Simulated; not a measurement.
**An electron started on one Sn atom in SnCl2 (Pnma)**

Question: is an added electron in SnCl2 (Pnma) a free carrier or a small polaron? The trial puts it on one Sn atom. The model is a cell of 96 host atoms; several levels of theory are compared, with their cost.

Method: plane-wave PAW DFT, PBE0 form with 0.189 exact exchange; relaxation of all atoms of a supercell at fixed charge in a uniform background.

In doubt: the hybrid run may have settled on a false gap or state (step 2), so the values of those runs are not to be relied on; a hybrid run on one k-point (step 2), which bears on gaps, levels and energies.

### Step 1. The starting structure

The cell holds 96 atoms: 32 Sn and 64 Cl. Cell: a = 20.450 Å, b = 12.049 Å, c = 17.633 Å, α = 56.1°, β = 78.1°, γ = 45.7°. It derives from SnCl2 (space group Pnma). Nearest the centre at fractional (0.615, 0.207, 0.510): Sn75 at 0.11 Å, Cl61 at 2.66 Å, Cl20 at 2.83 Å, Cl91 at 2.83 Å, Cl71 at 3.07 Å, Cl96 at 3.07 Å, Cl93 at 3.20 Å, Cl83 at 3.36 Å. The cell carries charge −1.

Screening for the image-charge correction: ε∞ = (5.40, 5.70, 4.82), ε0 = (48.97, 74.71, 10.51), computed on the host (DFPT, PBEsol).

The cell's shortest repeat is 12.0 Å.

The centre named in tables marks the trial (one Sn atom), and distances without another origin count from it. The distances above are those of the displaced start.

### Step 2. Relaxation with the electron, PBE0 (α = 0.189)

Semilocal functionals spread an added carrier through self-interaction, so the relaxation is made with exact exchange mixed in. Its share α is set to 1/ε∞ of the host. A carrier doesn't trap itself from the perfect lattice, where equivalent sites compete, so the atoms around the trial site start displaced and the spin starts there. The total moment is locked to that of one carrier.

File qm1_M1_trap.hrelax/input.yaml:

```yaml
crystal:
  lattice:
    - [0.0, 8.6151513, 18.54644511]
    - [7.69284119, 0.0, 9.27322255]
    - [15.38568239, 8.6151513, 0.0]
  atoms:
    - { symbol: Sn, position: [0.138836, 0.295899, 0.236164] }
    - { symbol: Sn, position: [0.388836, 0.795899, 0.486164] }
[... 1 atom line left out ...]
    - { symbol: Sn, position: [0.361164, 0.704101, 0.263836] }
[... 5 atom lines left out ...]
    - { symbol: Cl, position: [0.395431, 0.057882, 0.229569] }
[... 1 atom line left out ...]
    - { symbol: Cl, position: [0.297294, 0.487104, 0.327706] }
[... 1 atom line left out ...]
    - { symbol: Cl, position: [0.471059, 0.709139, 0.153941] }
[... 3 atom lines left out ...]
    - { symbol: Cl, position: [0.452706, 0.012896, 0.422294] }
[... 1 atom line left out ...]
    - { symbol: Cl, position: [0.489111, 0.608753, 0.376835] }
[... 1 atom line left out ...]
    - { symbol: Cl, position: [0.256448, 0.905413, 0.368552] }
[... 7 atom lines left out ...]
    - { symbol: Sn, position: [0.39795, 0.277672, 0.72705] }
[... 1 atom line left out ...]
    - { symbol: Sn, position: [0.35205, 0.222328, 0.52295] }
[... 1 atom line left out ...]
    - { symbol: Cl, position: [0.395431, 0.057882, 0.729569] }
[... 3 atom lines left out ...]
    - { symbol: Cl, position: [0.471059, 0.709139, 0.653941] }
[... 1 atom line left out ...]
    - { symbol: Cl, position: [0.354569, 0.442118, 0.520431] }
[... 4 atom lines left out ...]
    - { symbol: Cl, position: [0.006448, 0.405413, 0.618552] }
[... 2 atom lines left out ...]
    - { symbol: Cl, position: [0.278941, 0.790861, 0.596059] }
    - { symbol: Sn, position: [0.638836, 0.295899, 0.236164] }
    - { symbol: Sn, position: [0.888836, 0.795899, 0.486164] }
[... 2 atom lines left out ...]
    - { symbol: Sn, position: [0.64795, 0.777672, 0.47705] }
[... 1 atom line left out ...]
    - { symbol: Sn, position: [0.60205, 0.722328, 0.27295] }
[... 1 atom line left out ...]
    - { symbol: Cl, position: [0.645431, 0.557882, 0.479569] }
    - { symbol: Cl, position: [0.895431, 0.057882, 0.229569] }
[... 1 atom line left out ...]
    - { symbol: Cl, position: [0.797294, 0.487104, 0.327706] }
    - { symbol: Cl, position: [0.725182, 0.209196, 0.399818] }
[... 3 atom lines left out ...]
    - { symbol: Cl, position: [0.702706, 0.512896, 0.172294] }
    - { symbol: Cl, position: [0.952706, 0.012896, 0.422294] }
[... 2 atom lines left out ...]
    - { symbol: Cl, position: [0.506448, 0.405413, 0.118552] }
    - { symbol: Cl, position: [0.756448, 0.905413, 0.368552] }
    - { symbol: Cl, position: [0.526295, 0.293241, 0.34058] }
[... 1 atom line left out ...]
    - { symbol: Sn, position: [0.638836, 0.295899, 0.736164] }
[... 1 atom line left out ...]
    - { symbol: Sn, position: [0.611164, 0.204101, 0.513836], spin: 1.0 }
    - { symbol: Sn, position: [0.861164, 0.704101, 0.763836] }
[... 2 atom lines left out ...]
    - { symbol: Sn, position: [0.60205, 0.722328, 0.77295] }
    - { symbol: Sn, position: [0.85205, 0.222328, 0.52295] }
[... 1 atom line left out ...]
    - { symbol: Cl, position: [0.895431, 0.057882, 0.729569] }
    - { symbol: Cl, position: [0.547294, 0.987104, 0.577706] }
    - { symbol: Cl, position: [0.797294, 0.487104, 0.827706] }
[... 1 atom line left out ...]
    - { symbol: Cl, position: [0.971059, 0.709139, 0.653941] }
    - { symbol: Cl, position: [0.604569, 0.942118, 0.770431] }
    - { symbol: Cl, position: [0.854569, 0.442118, 0.520431] }
    - { symbol: Cl, position: [0.702706, 0.512896, 0.672294] }
[... 1 atom line left out ...]
    - { symbol: Cl, position: [0.748165, 0.090645, 0.635889] }
[... 1 atom line left out ...]
    - { symbol: Cl, position: [0.506448, 0.405413, 0.618552] }
    - { symbol: Cl, position: [0.756448, 0.905413, 0.868552] }
    - { symbol: Cl, position: [0.528941, 0.290861, 0.846059] }
    - { symbol: Cl, position: [0.78442, 0.776991, 0.598705] }
  host:
    repeats: [2, 1, 2]
    atoms:
      - { symbol: Sn, position: [0.277672, 0.295899, 0.472328] }
      - { symbol: Sn, position: [0.777672, 0.795899, 0.972328] }
      # ... 22 more atoms of the perfect host
total_charge: -1
basis:
  ecutwfc: 420
  xc_grid: 2
hamiltonian:
  xc: { preset: pbe0, exx: 0.189 }
kpoints:
  mp_grid: { grid: [1, 1, 1] }
magnetization:
  spin_polarized: true
  initial_magnetization: 1
  spin_locking: { lock_magnetization: hard }
scf:
  occupations: { method: fixed }
  max_iter: 60
output:
  forces: true
  charged_corrections:
    epsilon: [5.4, 5.7, 4.82]
    static_epsilon: [48.97, 74.71, 10.51]
    defect_position: [0.615199, 0.207004, 0.509801]
relax:
  f_tol: 0.03
  max_steps: 45
  random_displacement: { amplitude: 0.02, seed: 5129 }
checkpoint:
  write: "../qm1_M1_trap.hrelax.run"
  compress: false
  write_wavefunctions: true
  write_every: 100000
```

Started as:

```console
$ dft run input.yaml --threads 32 --pin off --max-ram 131891MiB --backend cuda --events-out ev --progress --plain --runs-dir out
```

Numbers of over 12 decimals in the logs are rounded to 6 here.

The program printed:

```text
[... repeated set-up lines and file paths are left out, and long positions are rounded to six places ...]
Engine: dft, aarch64-unknown-linux-gnu
Pseudopotentials: kind: paw
Pseudopotential: Sn, paw, valence charge 14, recommended cutoff 420 eV (normal), Sn.paw
Pseudopotential: Cl, paw, valence charge 7, recommended cutoff 420 eV (normal), Cl.paw
Functional definition: unnamed
  parameter a_1 = 0.189
  exchange = (1 - a_1)*pbe_x + a_1*exact_x
  correlation = pbe_c
davidson cushion auto → on  (no smearing: the cushion is to keep the highest requested band from converging to the state above it; pin scf.eigensolver.cushion to override)
device memory: the entry about to start is reckoned to put 9.4 GiB on a device that reports 182.5 GiB free
GPU FFT provider: cuFFT
GPU libraries: cuBLAS 13.8.1, cuFFT 12.4.0, cuSOLVER 12.3.2
GPU matrix products: emulated (plane waves: as basis.precision tells), large ones in fixed point in workspaces of 1.00 GiB
Crystal: 96 atoms, lattice volume = 2458.331 Å³
Basis set: ecut = 420 eV, 48027 PW (Γ), exchange–correlation on 288×162×240 points (8 copies of the dense FFT grid, shifted against one another)
Bands: 545, of which v1, the nominal top of the filled ones, is band 449 counted from 1 (448 counted from 0)
Symmetry: 1 space group operations
k-points: 1
Non-local potential: Sn, projectors of the file, l = 0: 2, l = 1: 2, l = 2: 2, l = 3: 2
Non-local potential: Cl, projectors of the file, l = 0: 2, l = 1: 2, l = 2: 2
PAW form: soft (Blöchl's): semilocal exchange-correlation on the pseudo side does not see the compensation charge
PAW frozen core: Sn, regenerated for the run's functional, and the local potential with it (the file was generated under x = pbe(κ = 0.804, μ = 0.219515), c = pbe(β = 0.066725))
PAW frozen core: Cl, regenerated for the run's functional, and the local potential with it (the file was generated under x = pbe(κ = 0.804, μ = 0.219515), c = pbe(β = 0.066725))
PAW one-centre angular grid: Sn, 590 points (default); XC on 64 Gauss nodes
PAW one-centre angular grid: Cl, 110 points (default); XC on 64 Gauss nodes
Initial density: superposition of atomic densities (chi_scale 0.1, normalization cell, long waves kept (reshape's long-wave potential 0.03 eV rms))
Starting moments: Σ|m| = 1 μB on 1 of 96 sites
Initial wavefunctions: pseudopotential atomic-orbital guess
GPU buffer pool allocated for 1399680 grid points (all kernels)
GPU transforms: local potential and band sums: pruned to the plane-wave sphere, on 144×81×120
Functional: x = pbe(κ = 0.804, μ = 0.219515), c = pbe(β = 0.066725), warm-up for x = 0.811 pbe(κ = 0.804, μ = 0.219515) + 0.189 exact, c = pbe(β = 0.066725)
iter 1 solved again at ethr=3.52e-3 eV; its pass at ethr=1.00e-1 eV (dr2=3.16e1 eV) is discarded
SCF iter   1: F=—  HF=-261960.864154 eV  |Δ(HF+E_count)|=         —  Δρ=1.64e-2 (↑1.51e-2 ↓1.64e-2)  dr2=3.11e1  dr2_m=6.47e-1  M=1.000 μB ∫|m|=1.041 μB  Hψ=5836
preconditioner: auto → none  [insulator: Δε(μ)=0.011 eV  Ē_g=9.179 eV  n_scr=524 (ndim 8)  ℏωp=18.0 eV  f_vac=0.000]
SCF iter   2: F=—  HF=-261950.109770 eV  |Δ(HF+E_count)|=    1.08e1  Δρ=8.78e-3 (↑8.14e-3 ↓8.78e-3)  dr2=6.02e0  dr2_m=3.34e-1  M=1.000 μB ∫|m|=1.048 μB  Hψ=2592
SCF iter   3: F=—  HF=-261949.257907 eV  |Δ(HF+E_count)|=   8.52e-1  Δρ=3.32e-3 (↑3.30e-3 ↓3.32e-3)  dr2=1.09e0  dr2_m=7.15e-2  M=1.000 μB ∫|m|=1.053 μB  Hψ=3375
SCF iter   4: F=—  HF=-261949.342456 eV  |Δ(HF+E_count)|=   8.45e-2  Δρ=2.25e-3 (↑2.25e-3 ↓1.96e-3)  dr2=8.25e-1  dr2_m=2.92e-2  M=1.000 μB ∫|m|=1.073 μB  Hψ=2965
SCF iter   5: F=—  HF=-261949.249671 eV  |Δ(HF+E_count)|=   9.28e-2  Δρ=1.10e-3 (↑1.10e-3 ↓9.66e-4)  dr2=1.14e-1  dr2_m=7.49e-3  M=1.000 μB ∫|m|=1.072 μB  Hψ=2579
SCF iter   6: F=—  HF=-261949.279378 eV  |Δ(HF+E_count)|=   2.97e-2  Δρ=8.67e-4 (↑8.67e-4 ↓4.51e-4)  dr2=1.33e-1  dr2_m=3.84e-3  M=1.000 μB ∫|m|=1.079 μB  Hψ=2873
SCF iter   7: F=—  HF=-261949.267288 eV  |Δ(HF+E_count)|=   1.21e-2  Δρ=6.66e-4 (↑6.66e-4 ↓2.11e-4)  dr2=6.22e-2  dr2_m=2.36e-3  M=1.000 μB ∫|m|=1.085 μB  Hψ=2400
SCF iter   8: F=—  HF=-261949.266646 eV  |Δ(HF+E_count)|=   6.42e-4  Δρ=6.26e-4 (↑6.26e-4 ↓9.06e-5)  dr2=5.41e-2  dr2_m=2.04e-3  M=1.000 μB ∫|m|=1.089 μB  Hψ=2477
SCF iter   9: F=—  HF=-261949.264524 eV  |Δ(HF+E_count)|=   2.12e-3  Δρ=5.20e-4 (↑5.20e-4 ↓6.06e-5)  dr2=3.65e-2  dr2_m=1.44e-3  M=1.000 μB ∫|m|=1.086 μB  Hψ=2398
SCF iter  10: F=—  HF=-261949.264494 eV  |Δ(HF+E_count)|=   2.99e-5  Δρ=5.23e-4 (↑5.23e-4 ↓3.58e-5)  dr2=3.20e-2  dr2_m=1.59e-3  M=1.000 μB ∫|m|=1.098 μB  Hψ=2398
SCF iter  11: F=—  HF=-261949.264240 eV  |Δ(HF+E_count)|=   2.54e-4  Δρ=3.82e-4 (↑3.82e-4 ↓2.98e-5)  dr2=1.31e-2  dr2_m=8.71e-4  M=1.000 μB ∫|m|=1.102 μB  Hψ=2398
SCF iter  12: F=—  HF=-261949.265825 eV  |Δ(HF+E_count)|=   1.59e-3  Δρ=5.61e-4 (↑5.61e-4 ↓5.59e-5)  dr2=4.07e-2  dr2_m=1.69e-3  M=1.000 μB ∫|m|=1.090 μB  Hψ=2492  recentre
SCF iter  13: F=—  HF=-261949.265742 eV  |Δ(HF+E_count)|=   8.29e-5  Δρ=4.98e-4 (↑4.98e-4 ↓2.41e-5)  dr2=3.29e-2  dr2_m=1.36e-3  M=1.000 μB ∫|m|=1.092 μB  Hψ=2398
SCF iter  14: F=—  HF=-261949.265174 eV  |Δ(HF+E_count)|=   5.68e-4  Δρ=3.00e-4 (↑3.00e-4 ↓1.66e-5)  dr2=1.08e-2  dr2_m=5.06e-4  M=1.000 μB ∫|m|=1.100 μB  Hψ=2398
[...]
SCF 5 converged in 11 iterations: F = -262070.234749 eV  dr2 = 2.25e-9
  Residual-converged pass: ⟨swp⟩=3.0  Hψ=2291  notcnv=0  max |occ|·‖R‖ = 1.3e-6 eV (tolerance 1.5e-6 eV)  dr2=2.32e-9  dr2_m=4.38e-10  dr2_onsite=4.35e-11  max |Δocc| = 0.0e0
hybrid outer 4: dexx = +4.526e-6 eV, tail = inf eV, first dr2_mag = 1.21e-7 eV (risen), Δε = 3.17e-4 eV (about 5.16e-4 eV left of the loop's levels), ΔF = 5.16e-4 eV/Å (tail inf)
SCF iter   1: F=—  HF=-262070.234749 eV  |Δ(HF+E_count)|=         —  Δρ=2.04e-7 (↑2.04e-7 ↓1.49e-7)  dr2=3.44e-9  dr2_m=6.07e-10  M=1.000 μB ∫|m|=1.178 μB  Hψ=2408
SCF iter   2: F=-262070.234749 eV  HF=-262070.234749 eV  |Δ(HF+E_count)|=   2.27e-9  Δρ=1.84e-7 (↑1.84e-7 ↓1.07e-7)  dr2=1.79e-9  dr2_m=4.46e-10  M=1.000 μB ∫|m|=1.178 μB sched 1.00e-12)  Hψ=2406
SCF 6 converged in 2 iterations: F = -262070.234749 eV  dr2 = 1.79e-9
  Residual-converged pass: ⟨swp⟩=2.5  Hψ=1927  notcnv=0  max |occ|·‖R‖ = 1.2e-6 eV (tolerance 1.5e-6 eV)  dr2=1.79e-9  dr2_m=4.52e-10  dr2_onsite=3.10e-11  max |Δocc| = 0.0e0
hybrid outer 5: dexx = +4.235e-9 eV, tail = 1.56e-7 eV, Δε = 1.65e-5 eV (about 5.82e-4 eV left of the loop's levels), ΔF = 3.54e-5 eV/Å (tail 9.72e-4)
WARN: the filled states extend beyond the cell (their overlap across the Brillouin zone is 0.058, against 0 in a metal and nearly 1 for localised states). With one k-point a hybrid's gap, moments and forces can then be wrong. [...]
The gap between the highest filled level (band 448 at σ=↑ k=0, 7.920 eV) and the lowest unfilled level (band 449 at σ=↑ k=0, 8.401 eV) of the accepted state, 0.480 eV, is smaller than 0.481 eV, by which the exchange kernel's term at q+G=0 lowers a full level [...]
this state was not tested for a lower state beside it, because the functional holds exact exchange (a hybrid, or Hartree-Fock), whose exchange loop this test does not read (fock_operator); [...]
relax step   1: F+E_penalty+E_count = -262070.23474915 eV  Δ(F+E_penalty+E_count) = +0.000e0 eV  max|allowed force component| = 4.057e-1 eV/Å  Δτ_max = 0.0000 Å  (68 SCF iters, accepted)
[...]
relax step   2: F+E_penalty+E_count = -262070.37170246 eV  Δ(F+E_penalty+E_count) = -1.370e-1 eV  max|allowed force component| = 2.120e-1 eV/Å  Δτ_max = 0.1892 Å  (17 SCF iters, dr2 threshold 1.03e-5 eV, accepted)
relax step   3: F+E_penalty+E_count = -262070.43495881 eV  Δ(F+E_penalty+E_count) = -6.326e-2 eV  max|allowed force component| = 9.571e-2 eV/Å  Δτ_max = 0.0826 Å  (19 SCF iters, dr2 threshold 2.81e-6 eV, accepted)
relax step   4: F+E_penalty+E_count = -262070.44595143 eV  Δ(F+E_penalty+E_count) = -1.099e-2 eV  max|allowed force component| = 3.256e-2 eV/Å  Δτ_max = 0.0367 Å  (18 SCF iters, dr2 threshold 1.87e-6 eV, accepted)
relax step   5: F+E_penalty+E_count = -262070.44158197 eV  Δ(F+E_penalty+E_count) = +4.369e-3 eV  max|allowed force component| = 3.779e-2 eV/Å  Δτ_max = 0.0310 Å  (16 SCF iters, rejected (line search))
[...]
relax step   6: F+E_penalty+E_count = -262070.45038853 eV  Δ(F+E_penalty+E_count) = -4.437e-3 eV  max|allowed force component| = 6.720e-3 eV/Å  Δτ_max = 0.0149 Å  (19 SCF iters, accepted)
hybrid SCF converged: 3 outer / 19 inner (+0 warm-up), last move |dexx| = 5.14e-8 eV, tail = 5.52e-9 eV
Magnetization: 1.0000 μB (449.0000 up, 448.0000 down)
Absolute magnetization: 1.1786 μB (∫|ρ↑−ρ↓|, with the PAW one-centre terms)
Spin contamination: 0.0009 ħ² per cell (⟨S²⟩ above its minimum at these occupations)
Per-site moments (μB) at R_I (Å): [(0.013227, 1.094936), (0.013495, 1.094757), (0.013259, 1.093557), [... 6 left out ...]
Free energy (F): -262070.450389 eV
Harris-Foulkes:  -262070.450389 eV  (|F-HF|=7.57e-10)
Internal energy: -262070.450389 eV  (E = F + TS)
E sigma→0 (E₀):  -262070.450389 eV
Fermi energy:    7.868424 (↑ 7.868424, ↓ 4.097177) eV
--- Per-component energies (eV) ---
  E_band       = -6555.054493
  E_kinetic    = 16217.929225
  E_local      = -48910.961766  (includes V_loc(G=0)·N_el)
  E_nonlocal   = 731.862871
  E_hartree    = 24317.620977
  E_xc         = -15774.317597
  E_vxc        = -9037.549585  (∫ρ·V_xc dr)
  E_exx        = -1891.947995  (= α·E_x^exact, valence–valence)
  E_paw        = -175992.911878  (= ΣΔE_a)
  E_vpaw       = -10407.686975  (= ΣTr[D̂ρ^β])
  E_aug_tail   = 0.005769  (compensation charges beyond the density's cutoff)
  E_ewald      = -60769.273650
  E_core_change = 1.543658  (= ΣΔE_core)
  E_smearing   = -0.000000  (= −TS)
  E_closure    = -0.000001  (closes the sum)
  E_deformation_potential = -11.464481  (in the stress; not in F)
  Σ components = -262070.450389   (vs F -262070.450389, Δ=2.91e-11)
--- Forces (eV/Å), atoms counted from 1 ---
  atom   1  Sn    -0.00171254    -0.00244332    -0.00672016
  atom   2  Sn    -0.00056897     0.00336228    -0.00563354
  [... 4 atoms left out ...]
  [... 90 more lines of this table ...]
  max |Σ_I F_I| component: 6.28e-5 eV/Å
--- Charged-cell corrections in eV (Makov–Payne, q = -1.000 e, ε = [48.970, 74.710, 10.510]) ---
  F (periodic)     = -262070.450389  (uncorrected; the corrections below are reported, never added to it)
  E_corr1          = +0.043359  (monopole, q²α_M/2ε̄L, of the cell on which ε is isotropic)
  F Makov-Payne    = -262070.407030  (F + E_corr1; no measured alignment; for a localised charge, not one spread in a band: unchecked)
  no potential alignment in this run, which stands beside a crystal: run the host's input off dft write-host-input, and read the two finished runs by dft place-levels (neither reads a slab, a wire or a sheet, whose cell leaves a vacuum)
--- Band table (eV) ---
  k-point 0 ↑: bands = ["-17.8173", "-17.8159", "-17.8143", "-17.8143", "-17.8090", "-17.8084", "-17.8066", "-17.8065", "-17.8057", [... rest cut ...]
  k-point 0 ↓: bands = ["-17.8168", "-17.8154", "-17.8139", "-17.8138", "-17.8085", "-17.8079", "-17.8060", "-17.8059", "-17.8052", [... rest cut ...]
  guard bands above this table: 50 of the run's 545 bands. The solve was not asked for them (output.publish_guard_bands: true or output.eigenvalues: true publishes all)
--- Relaxed structure (6 steps of the walk, 5 accepted, 0 SCFs on fresh bases) ---
  F+E_penalty+E_count = -262070.45038853 eV   max|allowed force component| = 6.720e-3 eV/Å
  atoms:
    - { symbol: Sn, position: [0.139023, 0.294596, 0.236034] }
    - { symbol: Sn, position: [0.388826, 0.794959, 0.485837] }
    [... 4 atoms left out ...]
  [... 90 more lines of this table ...]
```

It took 1.9 min on 1 × NVIDIA GB200 with 32 threads of Arm Neoverse V2, shared host; peak memory 3.9 GiB.

Step by step:

```
step  energy less that of the first step (eV)  largest force component (eV/Å)
   1                                   0.0000                          0.4057
   2                                  -0.1370                          0.2120
   3                                  -0.2002                          0.0957
   4                                  -0.2112                          0.0326
   5                                  -0.2068                          0.0378
   6                                  -0.2156                          0.0067
```

Relaxation step 5 was tried and not accepted.

The atoms that moved most (Å, from the sites as typed, ahead of the random displacement):

```
atom      dx      dy      dz  length
Cl20  -0.046   0.077  -0.056   0.106
Cl91  -0.052  -0.075  -0.053   0.106
Cl61   0.072  -0.003  -0.069   0.100
Cl71   0.052   0.067   0.016   0.086
Cl96   0.048  -0.068   0.019   0.085
Cl90   0.000   0.000   0.047   0.047
Cl42   0.000  -0.001   0.047   0.047
Cl89   0.001   0.004   0.046   0.047
```

The moves above count from the input, in which the atoms at the trial site were already displaced.

The atoms nearest to the centre after the run:

```
atom  distance (Å)
Sn75         0.097
Cl61         2.557
Cl20         2.723
Cl91         2.724
Cl71         2.985
Cl96         2.986
Cl93         3.205
Cl83         3.401
```

The sizes of the moments in the atoms' spheres add to about 0.3 μB, shared by more than 30 atoms in effect: the carrier has spread out.

### Step 3. The states that it is compared with

Its energy has a meaning only beside the cell without the carrier and the carrier left in the undistorted cell, under the same functional.

Times on 1 × NVIDIA GB200 with 32 threads of Arm Neoverse V2, shared host:

```
charge                     start                          kind  largest moment on one atom (μB)  time
     0               ideal sites                    relaxation                                -  22 s
    −1  the relaxed neutral cell  single point, state in doubt                             0.01  40 s
```

(Continued in part 2 of 2.)

[Logs are printed without paths, hosts, clocks, repeated set-up lines and the standing remarks that a program may print on its own settings, such as how far it seeks lower states.]

[Hosts, paths, dates, database ids (printed as entryN), source tags and the programs' standing remarks are cut or masked in the printed files.]

[For some hosts the program warned that the k-mesh of the response run may be too coarse for force constants and the static dielectric constant; such warnings are not shown here.]
